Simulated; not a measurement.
**One crystal, many levels of theory: CsPb2Cl5 (I4/mcm)**

What gap does each level of theory give for CsPb2Cl5 (I4/mcm), and in what time?

Method: density functionals, hybrids and G0W0, plane waves, PAW.

### Step 1. The starting structure

The structure is tetragonal, space group I4/mcm (No. 140). The conventional cell has a = 8.107 Å, b = 8.107 Å, c = 14.698 Å, α = 90.00°, β = 90.00°, γ = 90.00°. Nearest to Cs lie 10 Cl at 3.57 to 3.67 Å. Nearest to Pb lie 8 Cl at 2.74 to 3.21 Å. Cl has 3 Pb at 2.74 to 3.21 Å and 2 Cs at 3.57 Å nearest. Cl has 4 Pb at 3.02 Å and 2 Cs at 3.67 Å nearest. Farther neighbours and most contacts between anions are not listed.

The cell and positions come from the Crystallography Open Database and are kept as given unless a step says otherwise. Spin-orbit coupling is left out unless a step names it. The default PAW set here is soft_2. Its files were made with PBE.

### Step 2. LDA on the 4×4×4 mesh

Levels along a band path and on the mesh show where this functional puts the band edges.

This step: DFT, LDA, plane waves, PAW.

Contents of input.yaml:

```yaml
crystal:
  lattice:
    - [-4.0535, 4.0535, 7.349]
    - [4.0535, -4.0535, 7.349]
    - [4.0535, 4.0535, -7.349]
  atoms:
    - { symbol: Cs, position: [0.25, 0.25, 0.0] }
    - { symbol: Cs, position: [0.75, 0.75, 0.0] }
    - { symbol: Pb, position: [0.33162, 0.16838, 0.5] }
    - { symbol: Pb, position: [0.16838, 0.66838, 0.83676] }
    - { symbol: Pb, position: [0.66838, 0.83162, 0.5] }
    - { symbol: Pb, position: [0.83162, 0.33162, 0.16324] }
    - { symbol: Cl, position: [0.2805, 0.4707, 0.5] }
    - { symbol: Cl, position: [0.4707, 0.9707, 0.1902] }
    - { symbol: Cl, position: [0.9707, 0.7805, 0.5] }
    - { symbol: Cl, position: [0.7805, 0.2805, 0.8098] }
    - { symbol: Cl, position: [0.2195, 0.7195, 0.1902] }
    - { symbol: Cl, position: [0.0293, 0.2195, 0.5] }
    - { symbol: Cl, position: [0.5293, 0.0293, 0.8098] }
    - { symbol: Cl, position: [0.7195, 0.5293, 0.5] }
    - { symbol: Cl, position: [0.0, 0.0, 0.0] }
    - { symbol: Cl, position: [0.5, 0.5, 0.0] }
kpoints:
  mp_grid: { grid: [4, 4, 4] }
  band_path:
    path:
      - [[0.0, 0.0, 0.0], [0.0, 0.0, 0.5], [0.25, 0.25, 0.25], [0.0, 0.5, 0.0], [0.0, 0.0, 0.0], [0.5, 0.5, -0.5], [0.32605782, 0.67394218, -0.32605782]]
      - [[-0.32605782, 0.32605782, 0.32605782], [0.0, 0.0, 0.0]]
      - [[0.0, 0.0, 0.5], [-0.15211564, 0.15211564, 0.5]]
      - [[0.5, 0.5, -0.15211564], [0.5, 0.5, -0.5]]
    npoints: 10
hamiltonian:
  xc: lda
scf:
  occupations: { method: fermi_dirac, width: 0.02 }
  n_extra_bands: 9
output:
  eigenvalues: true
  write_density: true
  write_potential: true
  elf: true
  volumetric_format: npy
```

The run is started by

```bash
> dft run input.yaml --threads 3 --pin off --max-ram 92160MiB --backend cuda --events-out ev --progress --plain --runs-dir out --devices 1 --max-vram 13GiB  # rebuilt from the run's record
```

Numbers of over 12 decimals in the logs are rounded to 6 here.

The log of the run:

```text
scf.n_extra_bands = 9 over 72 filled bands (N_el = 144.0): the run solves 81 bands
GPUs: using 1 of 1 available (devices: 1).
Engine: dft, x86_64-unknown-linux-gnu
Pseudopotentials: kind: paw
Pseudopotential: Cs, paw, valence charge 9, recommended cutoff 420 eV (normal), Cs.paw
Pseudopotential: Pb, paw, valence charge 14, recommended cutoff 420 eV (normal), Pb.paw
Pseudopotential: Cl, paw, valence charge 7, recommended cutoff 420 eV (normal), Cl.paw
Functional definition: SPW92
  exchange = slater_x
  correlation = pw_c
device memory: the entry about to start is reckoned to put 6.9 GiB on a device that reports 58.1 GiB free (of which the cap on the GPU budget leaves the run 13.0 GiB)
GPU FFT provider: cuFFT
GPU libraries: cuBLAS 13.8.2, cuFFT 12.4.0, cuSOLVER 12.3.4
Crystal: 16 atoms, lattice volume = 483.002 Å³
Basis set: ecut = 420 eV, 9485 PW (Γ)
Bands: 81, of which v1, the nominal top of the filled ones, is band 72 counted from 1 (71 counted from 0)
Symmetry: 16 space group operations
Space group: I4/mcm (ITA 140), of the structure as read, at distance tolerance 7.8e-5 Å
k-points: 13 of 64
Non-local potential: Cs, projectors of the file, l = 0: 3, l = 1: 2, l = 2: 2, l = 3: 2
Non-local potential: Pb, projectors of the file, l = 0: 2, l = 1: 2, l = 2: 2, l = 3: 2
Non-local potential: Cl, projectors of the file, l = 0: 2, l = 1: 2, l = 2: 2
PAW form: soft (Blöchl's): semilocal exchange-correlation on the pseudo side does not see the compensation charge
PAW frozen core: Cs, regenerated for the run's functional, and the local potential with it (the file was generated under x = pbe(κ = 0.804, μ = 0.219515), c = pbe(β = 0.066725))
PAW frozen core: Pb, regenerated for the run's functional, and the local potential with it (the file was generated under x = pbe(κ = 0.804, μ = 0.219515), c = pbe(β = 0.066725))
PAW frozen core: Cl, regenerated for the run's functional, and the local potential with it (the file was generated under x = pbe(κ = 0.804, μ = 0.219515), c = pbe(β = 0.066725))
PAW one-centre angular grid: Cs, 194 points (default); XC on 64 Gauss nodes
PAW one-centre angular grid: Pb, 590 points (default); XC on 64 Gauss nodes
PAW one-centre angular grid: Cl, 110 points (default); XC on 64 Gauss nodes
Initial density: superposition of atomic densities (neutral atoms: chi_scale 0, normalization atom), corrected by the library's trained network
Initial wavefunctions: pseudopotential atomic-orbital guess
GPU buffer pool allocated for 262144 grid points (all kernels)
GPU transforms: local potential and band sums: pruned to the plane-wave sphere, on 64×64×64
Functional: x = slater, c = lda
SCF iter   1: F=—  HF=-67881.797988 eV  |F-HF|=—  |Δ(HF+E_count)|=         —  Δρ=6.31e-3  dr2=2.36e-1  ethr=1.77e-3  ⟨swp⟩=8.6  Hψ=5049  notcnv=0
preconditioner: auto → Resta (q_TF=auto, 2.230 Å⁻¹)  ε∞=3.6  [insulator: Δε(μ)=3.475 eV  Ē_g=12.499 eV  σ=0.020 eV  W_gap=1.00  n_scr=88 (ndim 8)  ℏωp=20.3 eV  f_vac=0.077  D(μ)=0.00/eV (n_scr^D=0)  ε∞_Penn≈3.6]
SCF iter   2: F=—  HF=-67881.732935 eV  |F-HF|=—  |Δ(HF+E_count)|=   6.51e-2  Δρ=2.86e-3  dr2=3.21e-2  ethr=1.64e-4  ⟨swp⟩=2.2  Hψ=2272  notcnv=0  defer=30
SCF iter   3: F=—  HF=-67881.723706 eV  |F-HF|=—  |Δ(HF+E_count)|=   9.23e-3  Δρ=7.73e-4  dr2=2.83e-3  ethr=2.23e-5  ⟨swp⟩=2.3  Hψ=1687  notcnv=0  defer=30
SCF iter   4: F=—  HF=-67881.723178 eV  |F-HF|=—  |Δ(HF+E_count)|=   5.27e-4  Δρ=1.29e-4  dr2=1.20e-4  ethr=1.97e-6  ⟨swp⟩=2.3  Hψ=1529  notcnv=0  defer=30
SCF iter   5: F=—  HF=-67881.723253 eV  |F-HF|=—  |Δ(HF+E_count)|=   7.44e-5  Δρ=3.47e-5  dr2=8.27e-6  ethr=8.33e-8  ⟨swp⟩=2.0  Hψ=1906  notcnv=0  defer=30
SCF iter   6: F=—  HF=-67881.723519 eV  |F-HF|=—  |Δ(HF+E_count)|=   2.66e-4  Δρ=1.25e-5  dr2=1.23e-6  ethr=5.74e-9  ⟨swp⟩=2.0  Hψ=1773  notcnv=0  defer=30
SCF iter   7: F=-67881.723519 eV  HF=-67881.723519 eV  |F-HF|=7.64e-9  |Δ(HF+E_count)|=   1.02e-7  Δρ=2.84e-6  dr2=4.47e-8  ethr=6.94e-11  ⟨swp⟩=7.9  Hψ=4123  notcnv=0
SCF 1 converged in 7 iterations: F = -67881.723519 eV  dr2 = 4.47e-8
[...]
device memory: the entry about to start is reckoned to put 5.8 GiB on a device that reports 52.5 GiB free (of which the cap on the GPU budget leaves the run 13.0 GiB)
NSCF: frozen V_eff on 94 k-points
SCF converged after 7 iterations
Free energy (F): -67881.723519 eV
Harris-Foulkes:  -67881.723519 eV  (|F-HF|=7.64e-9)
Internal energy: -67881.723519 eV  (E = F + TS)
E sigma→0 (E₀):  -67881.723519 eV
Fermi energy:    5.009538 eV
--- Per-component energies (eV) ---
  E_band       = -689.114534
  E_kinetic    = 3037.582631
  E_local      = -9219.550396  (includes V_loc(G=0)·N_el)
  E_nonlocal   = 1784.100359
  E_hartree    = 3530.990406
  E_xc         = -2281.385574
  E_vxc        = -2001.103117  (∫ρ·V_xc dr)
  E_paw        = -56455.144488  (= ΣΔE_a)
  E_vpaw       = -1352.132639  (= ΣTr[D̂ρ^β])
  E_aug_tail   = 0.001173  (compensation charges beyond the density's cutoff)
  E_ewald      = -8280.452805
  E_core_change = 2.135175  (= ΣΔE_core)
  E_smearing   = -0.000000  (= −TS)
  E_closure    = -0.000000  (closes the sum)
  Σ components = -67881.723519   (vs F -67881.723519, Δ=0.00e0)
--- Band table (eV; the first three rows and the last of 13) ---
  k-point 0: bands = [... 68 lower, 2.6607, 2.6728, 2.9403, 2.9403, 6.8191, 7.1620, 7.2695, 7.4374, ... 5 higher]
  k-point 1: bands = [... 68 lower, 2.6440, 2.8262, 2.9254, 3.1013, 6.9307, 7.2850, 7.3761, 7.7002, ... 5 higher]
  k-point 2: bands = [... 68 lower, 2.9297, 2.9498, 2.9747, 3.0652, 6.8774, 6.8953, 7.4850, 7.5310, ... 5 higher]
  k-point 12: bands = [... 68 lower, 2.7629, 2.8870, 2.9604, 2.9604, 6.7854, 6.8629, 7.0178, 7.4014, ... 5 higher]
```

Wall time 12 s (1 × NVIDIA H100 80GB HBM3 (shared by 6 runs) with 3 threads of AMD EPYC 7R13 (Zen 3), shared host); peak memory 1.2 GiB; 18 s of CPU time.

Numbers from this step:

* filled bands: 72
* gap: 3.585 eV
* valence top at: k = (-0.261, 0.261, 0.261)
* conduction bottom at: M
* least direct gap: 3.753 eV

Over mesh and path the gap is 3.585 eV, from k = (-0.261, 0.261, 0.261) to k = (0.500, 0.500, -0.500). The least direct gap found is 3.753 eV, at k = (0.000, 0.000, 0.350). On the 4×4×4 mesh alone the same run gives 3.587 eV, so that mesh misses an edge of LDA: 3.587 − 3.585 = +0.002 eV.

### Step 3. LDA+SOC on the 4×4×4 mesh

This run has two-component orbitals with spin-orbit coupling.

This step: DFT, LDA with spin-orbit coupling, plane waves, PAW.

input.yaml, the sections that differ from step 2:

```yaml
kpoints:
  mp_grid: { grid: [4, 4, 4] }
  band_path:
    path:
      - [0.0, 0.0, 0.0]
      - [0.0, 0.0, 0.5]
      - [0.25, 0.25, 0.25]
      - [0.0, 0.5, 0.0]
      - [0.5, 0.5, -0.5]
      - [0.32605782, 0.67394218, -0.32605782]
      - [-0.32605782, 0.32605782, 0.32605782]
      - [-0.15211564, 0.15211564, 0.5]
      - [-0.260846256, 0.260846256, 0.260846256]
      - [0.0, 0.0, 0.35]
    npoints: 1
scf:
  occupations: { method: fixed }
  n_extra_bands: 18
magnetization:
  noncollinear: true
  spin_orbit: true
output:
  eigenvalues: true
# crystal, hamiltonian: as in step 2
```

The log of the run:

```text
[...]
GPUs: using 1 of 1 available (devices: 1).
[...]
non-collinear run that drives no moment, with spin-orbit: no starting moment large enough to seed its density (crystal.atoms[].spin), no starting occupations that ask for one, no magnetisation constraint and no magnetic field, so the semilocal B_xc is pinned to zero
[...]
GPU FFT provider: cuFFT
GPU libraries: cuBLAS 13.8.2, cuFFT 12.4.0, cuSOLVER 12.3.4
Crystal: 16 atoms, lattice volume = 483.002 Å³
Basis set: ecut = 420 eV, 9485 PW (Γ)
Bands: 162, of which v1, the nominal top of the filled ones, is band 144 counted from 1 (143 counted from 0)
Symmetry: 16 space group operations + 16 with time reversal
[...]
k-points: 13 of 64
Projection manifold: j_resolved (fully-relativistic pseudo-atomic orbitals)
[...]
GPU buffer pool allocated for 262144 grid points (all kernels)
[...]
site 7: m = (+0.0000, +0.0000, +0.0000) μB, |m| = 0.0000 μB  (R = 1.13 Å)
[...]
site 12: m = (+0.0000, +0.0000, +0.0000) μB, |m| = 0.0000 μB  (R = 1.13 Å)
  site 13: m = (+0.0000, +0.0000, +0.0000) μB, |m| = 0.0000 μB  (R = 1.13 Å)
  site 14: m = (+0.0000, +0.0000, +0.0000) μB, |m| = 0.0000 μB  (R = 1.24 Å)
  site 15: m = (+0.0000, +0.0000, +0.0000) μB, |m| = 0.0000 μB  (R = 1.24 Å)
Free energy (F): -68036.382058 eV
[...]
Internal energy: -68036.382058 eV  (E = F + TS)
E sigma→0 (E₀):  -68036.382058 eV
Fermi energy:    3.191798 eV
[...]
--- Band table (eV; the first three rows and the last of 13) ---
  k-point 0: bands = [... 140 lower, 2.9258, 2.9258, 2.9380, 2.9380, 6.1745, 6.1745, 6.3970, 6.3970, ... 14 higher]
  k-point 1: bands = [... 140 lower, 2.9135, 2.9135, 3.0930, 3.0930, 6.3241, 6.3241, 6.5987, 6.5987, ... 14 higher]
  k-point 2: bands = [... 140 lower, 2.9802, 2.9802, 3.0700, 3.0700, 6.3233, 6.3233, 6.3530, 6.3530, ... 14 higher]
  k-point 12: bands = [... 140 lower, 2.9385, 2.9385, 2.9630, 2.9630, 6.1448, 6.1448, 6.3753, 6.3753, ... 14 higher]
[key lines of the parts left out:]
SCF converged after 9 iterations
Magnetization: |M| = 0.0000 μB,  M = (+0.0000, +0.0000, +0.0000) μB
```

The job ended after 13 s (1 × NVIDIA H100 80GB HBM3 (shared by 6 runs) with 3 threads; peak memory 1.6 GiB).

This step gave:

| Quantity | Value |
| --- | --- |
| gap | 2.953 eV |
| valence top at | k = (-0.261, 0.261, 0.261) |
| conduction bottom at | M |
| least direct gap | 3.141 eV |

Over mesh and listed points the gap is 2.953 eV, from k = (-0.261, 0.261, 0.261) to k = (0.500, 0.500, -0.500). The least direct gap found is 3.141 eV, at k = (0.250, -0.250, -0.500). LDA+SOC against LDA: 2.953 − 3.585 = −0.632 eV, with the same mesh, set of files (read in its fully relativistic form for the spin-orbit run) and cutoff, and both edges at the same k points. The spin-orbit run sees mesh and listed points alone, so its gap is an upper bound: the coupling can move an edge off these points, and the change over the zone, its sign included where it is small, is not known.

### Step 4. HSE06 on the 4×4×4 mesh

HSE06 mixes in a quarter of exact exchange at short range.

This step: DFT, HSE06, plane waves, PAW.

input.yaml: that of step 3 with these lines changed.

```diff
@@ -38,10 +38,11 @@
 hamiltonian:
-  xc: lda
+  xc: hse06
 scf:
   occupations: { method: fixed }
-  n_extra_bands: 18
-magnetization:
-  noncollinear: true
-  spin_orbit: true
+  n_extra_bands: 9
 output:
   eigenvalues: true
+  write_density: true
+  write_potential: true
+  elf: true
+  volumetric_format: npy
```

The log of the run:

```text
[...]
GPUs: using 1 of 1 available (devices: 1).
[...]
davidson cushion auto → on  (no smearing: the cushion is to keep the highest requested band from converging to the state above it; pin scf.eigensolver.cushion to override)
[...]
GPU FFT provider: cuFFT
GPU libraries: cuBLAS 13.8.2, cuFFT 12.4.0, cuSOLVER 12.3.4
Crystal: 16 atoms, lattice volume = 483.002 Å³
Basis set: ecut = 420 eV, 9485 PW (Γ)
[...]
E sigma→0 (E₀):  -69815.837766 eV
Fermi energy:    2.785439 eV
[...]
--- Band table (eV; the first three rows and the last of 13) ---
  k-point 0: bands = [... 68 lower, 1.9730, 2.2334, 2.5224, 2.5224, 7.5871, 7.8995, 8.0926, 8.1885, ... 5 higher]
  k-point 1: bands = [... 68 lower, 2.2003, 2.3937, 2.4811, 2.6833, 7.6852, 8.0439, 8.1993, 8.4585, ... 5 higher]
  k-point 2: bands = [... 68 lower, 2.4692, 2.5019, 2.5830, 2.6685, 7.6399, 7.6518, 8.2603, 8.3573, ... 5 higher]
  k-point 12: bands = [... 68 lower, 2.2469, 2.4201, 2.5435, 2.5435, 7.5530, 7.7051, 7.7693, 8.1465, ... 5 higher]
[key lines of the parts left out:]
Free energy (F): -69815.837766 eV
```

Run time: 3.7 min. Hardware: 1 × NVIDIA H100 80GB HBM3 (shared by 6 runs) with 3 threads; peak memory 3 GiB; 9.2 min of CPU time.

Numbers from this step:

```
gap                     : 4.768 eV
valence top at          : k = (0.250, -0.250, -0.500)
conduction bottom at    : M
least direct gap        : 4.923 eV
exact-exchange fraction : 0.25
```

Over mesh and listed points the gap is 4.768 eV, from k = (0.250, -0.250, -0.500) to k = (0.500, 0.500, -0.500). The least direct gap found is 4.923 eV, at k = (-0.152, 0.152, 0.500). HSE06 against LDA: 4.768 − 3.585 = +1.183 eV. Mesh, set of files and cutoff are the same, but the valence top lies at another k point, so this need not be the shift of one pair of states.

(Part 1 of 2 ends here.)

[Paths, hosts, dates, memory and timing lines, banners, echoed tables and standing remarks are left out of the program output.]

[Logs are printed without paths, hosts, clocks, repeated set-up lines and the standing remarks that a program may print on its own settings, such as how far it seeks lower states.]

[Runs of the session that timed out or met a known fault of the program may be left out.]

[Cells called generated may have been cut or substituted from an entry of the Crystallography Open Database or the Materials Project.]

[Hosts, paths, dates, database ids (printed as entryN), source tags and the programs' standing remarks are cut or masked in the printed files.]

[Where an RPA ε∞ is given, it is that of the G0W0 mesh and is not shown converged in it. Names of k-points follow the symmetry that the program found, which can be lower than the space group named. Band edges on a path are those of the sampled points; other points can move an edge, and change direct to indirect where valleys lie close.]

[Hybrid gaps are those of their k-mesh and are not shown converged in it.]
